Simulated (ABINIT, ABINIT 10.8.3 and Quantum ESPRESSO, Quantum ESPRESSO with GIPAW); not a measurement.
**K2S in space group Fm-3m: GIPAW and the converse approach side by side**

How well do two plane-wave methods agree on the shieldings of K2S in space group Fm-3m?

Program: ABINIT 10.8.3 and Quantum ESPRESSO with GIPAW. Level of theory: DFT, plane-wave PAW; levels as the steps name them. Results are calculated unless marked as measured.

### 1. The structure

It takes space group Fm-3m (No. 225, cubic). The conventional cell has a = 7.391 Å, b = 7.391 Å, c = 7.391 Å, α = 90.00°, β = 90.00°, γ = 90.00°. Nearest to K lie 4 S at 3.20 Å. Nearest to S lie 8 K at 3.20 Å. Farther neighbours and most contacts between anions are not listed.

### 2. GIPAW: ground state

GIPAW goes first: it uses the crystal's symmetry and gives all sites in one run, so it is the cheaper road.

A patched development version of Quantum ESPRESSO; PAW files made with ld1.x from the pslibrary 1.0.0 recipes.

scf.in reads:

```
&control
  calculation = 'scf'
  prefix = 'x'
  outdir = './tmp/'
  pseudo_dir = './'
/
&system
  ibrav = 0
  nat = 3
  ntyp = 2
  ecutwfc = 55
  ecutrho = 330
  nbnd = 14
/
&electrons
  conv_thr = 1.0d-10
  mixing_beta = 0.7
  electron_maxstep = 100
/
ATOMIC_SPECIES
  K 39.098 K.pbe-spn-kjpaw_psl.1.0.0-gipaw.UPF
  S 32.060 S.pbe-n-kjpaw_psl.1.0.0-gipaw.UPF
CELL_PARAMETERS angstrom
  0.00000000 3.69550000 3.69550000
  3.69550000 0.00000000 3.69550000
  3.69550000 3.69550000 0.00000000
ATOMIC_POSITIONS crystal
  K 0.75000000 0.75000000 0.75000000
  K 0.25000000 0.25000000 0.25000000
  S 0.00000000 0.00000000 0.00000000
K_POINTS automatic
  4 4 4 0 0 0
```

Launch:

```console
$ mpirun -np 4 pw.x -nk 4 -in scf.in > scf.out
```

Numbers of over 12 decimals in the logs are rounded to 6 here.

What it wrote:

```text
using ibrav=0 with symmetry is DISCOURAGED, use correct ibrav instead

     bravais-lattice index     =            0
     lattice parameter (alat)  =       9.8761  a.u.
     unit-cell volume          =     681.1554 (a.u.)^3
     number of atoms/cell      =            3
     number of atomic types    =            2
     number of electrons       =        24.00
     number of Kohn-Sham states=           14
     kinetic-energy cutoff     =      55.0000  Ry
     charge density cutoff     =     330.0000  Ry
     scf convergence threshold =      1.0E-10
     mixing beta               =       0.7000
     number of iterations used =            8  plain     mixing
     Exchange-correlation= SLA-PW-PBX-PBC
                           (   1   4   3   4   0   0   0)
[...]
K                 9.00    39.09800     K ( 1.00)
     S                 6.00    32.06000     S ( 1.00)

     48 Sym. Ops., with inversion, found
[...]
number of k points=     8
[...]
Dense  grid:    69041 G-vectors     FFT dimensions: (  60,  60,  60)

     Smooth grid:    37461 G-vectors     FFT dimensions: (  48,  48,  48)

     Initial potential from superposition of free atoms

     starting charge      23.9623, renormalised to      24.0000
     Starting wfcs are   20 randomized atomic wfcs

     Self-consistent Calculation

     iteration #  1     ecut=    55.00 Ry     beta= 0.70
     Davidson diagonalization with overlap
     ethr =  1.00E-02,  avg # of iterations =  5.1

     total energy              =    -292.37267539 Ry
     estimated scf accuracy    <       0.36687049 Ry

     iteration #  2     ecut=    55.00 Ry     beta= 0.70
     Davidson diagonalization with overlap
     ethr =  1.53E-03,  avg # of iterations =  3.8

     total energy              =    -292.47071890 Ry
     estimated scf accuracy    <       0.35917576 Ry

     iteration #  3     ecut=    55.00 Ry     beta= 0.70
     Davidson diagonalization with overlap
     ethr =  1.50E-03,  avg # of iterations =  2.0

     total energy              =    -292.54459768 Ry
     estimated scf accuracy    <       0.00292223 Ry

[...]
total energy              =    -292.54599766 Ry
[...]
iteration # 14     ecut=    55.00 Ry     beta= 0.70
     Davidson diagonalization with overlap
     ethr =  1.45E-12,  avg # of iterations =  3.0

     total energy              =    -292.54599766 Ry
     estimated scf accuracy    <          1.2E-10 Ry

     iteration # 15     ecut=    55.00 Ry     beta= 0.70
     Davidson diagonalization with overlap
     ethr =  5.13E-13,  avg # of iterations =  1.6

     The highest empty levels of an scf can be off by 1 eV or more

     End of self-consistent calculation
     [one-electron energies left out]

     highest occupied, lowest unoccupied level (ev):     2.7064    5.1022

!    total energy              =    -292.54599766 Ry
     total all-electron energy =     -3207.124531 Ry
     estimated scf accuracy    <          3.4E-11 Ry

     The total energy is the sum of the following terms:
     one-electron contribution =     -51.69714473 Ry
     hartree contribution      =      33.88912158 Ry
     xc contribution           =     -27.73746290 Ry
     ewald contribution        =     -90.03799442 Ry
     one-center paw contrib.   =    -156.96251719 Ry

     convergence has been achieved in  15 iterations
[...]
JOB DONE.
```

The job ended after 12 s (4 MPI ranks of Arm Neoverse V2, shared host; peak memory 0.61 GiB; 47 s of CPU time).

### 3. GIPAW: response

nmr.in reads:

```
&inputgipaw
  job = 'nmr'
  prefix = 'x'
  tmp_dir = './tmp/'
  restart_mode = 'from_scratch'
  verbosity = 'low'
  q_gipaw = 0.01
  spline_ps = .true.
  conv_threshold = 1.0d-14
  use_nmr_macroscopic_shape = .false.
  pawproj(1) = .true.
  pawproj(2) = .true.
/
```

Launch:

```console
$ mpirun -np 4 gipaw.x -in nmr.in > nmr.out
```

What it wrote:

```text
[banner, memory and clock lines left out]
[a note of our patched build left out]

     Parallelizing q-star over 1 images

     IMPORTANT: XC functional enforced from input :
     Exchange-correlation= PBE
                           (   1   4   3   4   0   0   0)
     Any further DFT definition will be discarded
     Please, verify this is what you really want

[...]
projs nearly linearly dependent: l=0  n1,n2= 1, 2  s=  0.99585241
[...]
alpha_pv=     58.4160 eV

     spline_ps is .false., expect some extrapolation errors

     q-space interpolation up to    66.00 Rydberg

     GIPAW job: nmr
     NMR macroscopic correction: no
[...]
Computing the magnetic susceptibility     isolve=0    ethr=  0.1000E-13
     Starting from scratch
     k-point #    1 of     8      pool #  1    cpu time:       0.8
[...]
c_bands:  1 eigenvalues not converged
     c_bands:  1 eigenvalues not converged

     End of magnetic susceptibility calculation

     f-sum rule (1st term):
           -25.8844         -0.0000         -0.0000
            -0.0000        -25.8844          0.0000
            -0.0000          0.0000        -25.8844

     f-sum rule (2nd term):
            -0.2816         -0.0000         -0.0000
            -0.0000         -0.2816         -0.0000
            -0.0000         -0.0000         -0.2816

     f-sum rule (should be   -26.1566):
           -26.1659         -0.0000         -0.0000
            -0.0000        -26.1659          0.0000
            -0.0000          0.0000        -26.1659

[... susceptibilities left out ...]
     Contributions to the NMR chemical shifts: -------------------------------

     Macroscopic shape contribution in ppm:                    0.00
             0.0000          0.0000          0.0000
             0.0000          0.0000          0.0000
             0.0000          0.0000          0.0000

     Core contribution in ppm:

     Atom  1  K   pos: (  1.060660  1.060660  1.060660)  core sigma:        1193.41
     Atom  2  K   pos: (  0.353553  0.353553  0.353553)  core sigma:        1193.41
     Atom  3  S   pos: (  0.000000  0.000000  0.000000)  core sigma:         979.79

     Bare contribution in ppm:

     Atom  1  K   pos: (  1.060660  1.060660  1.060660)  bare sigma:         104.20
[...]
Atom  2  K   pos: (  0.353553  0.353553  0.353553)  bare sigma:         104.20
[...]
Atom  3  S   pos: (  0.000000  0.000000  0.000000)  bare sigma:          37.23
[...]
Diamagnetic contribution in ppm:

     Atom  1  K   pos: (  1.060660  1.060660  1.060660)  dia sigma:          -4.15
[...]
Atom  2  K   pos: (  0.353553  0.353553  0.353553)  dia sigma:          -4.15
[...]
Atom  3  S   pos: (  0.000000  0.000000  0.000000)  dia sigma:          -5.40
[...]
Paramagnetic contribution in ppm:

     Atom  1  K   pos: (  1.060660  1.060660  1.060660)  para sigma:        -361.05
[...]
Atom  2  K   pos: (  0.353553  0.353553  0.353553)  para sigma:        -361.05
[...]
Atom  3  S   pos: (  0.000000  0.000000  0.000000)  para sigma:        -578.21
[...]
Paramagnetic US occ-occ contribution in ppm:

     Atom  1  K   pos: (  1.060660  1.060660  1.060660)  para_oo sigma:          -0.58
[...]
Atom  2  K   pos: (  0.353553  0.353553  0.353553)  para_oo sigma:          -0.58
[...]
Atom  3  S   pos: (  0.000000  0.000000  0.000000)  para_oo sigma:           1.29
[...]
Paramagnetic US L_R Q_R contribution in ppm:

     Atom  1  K   pos: (  1.060660  1.060660  1.060660)  para_lq sigma:         114.32
[...]
Atom  2  K   pos: (  0.353553  0.353553  0.353553)  para_lq sigma:         114.32
[...]
Atom  3  S   pos: (  0.000000  0.000000  0.000000)  para_lq sigma:         123.83
[...]
Total NMR chemical shifts in ppm: ---------------------------------------
     (adopting the Simpson convention for anisotropy and asymmetry)-----------

     Atom  1  K   pos: (  1.060660  1.060660  1.060660)  Total sigma:        1046.16
[...]
K       1    anisotropy:     -0.00    eta:    0.0000
[...]
Atom  2  K   pos: (  0.353553  0.353553  0.353553)  Total sigma:        1046.16
[...]
Atom  3  S   pos: (  0.000000  0.000000  0.000000)  Total sigma:         558.52
[...]
S       3    anisotropy:     -0.00    eta:    0.0000
[...]
```

Wall time 57 s (4 MPI ranks); peak memory 0.38 GiB.

(Continued in part 2 of 2.)

[Banner, clock, file and dataset-listing lines were taken out of the logs.]

[Logs are printed without paths, hosts, clocks, repeated set-up lines and the standing remarks that a program may print on its own settings, such as how far it seeks lower states.]

[Hosts, paths, dates, database ids (printed as entryN), source tags and the programs' standing remarks are cut or masked in the printed files.]

[This study's Quantum ESPRESSO runs used a patched development version (8.0dev).]
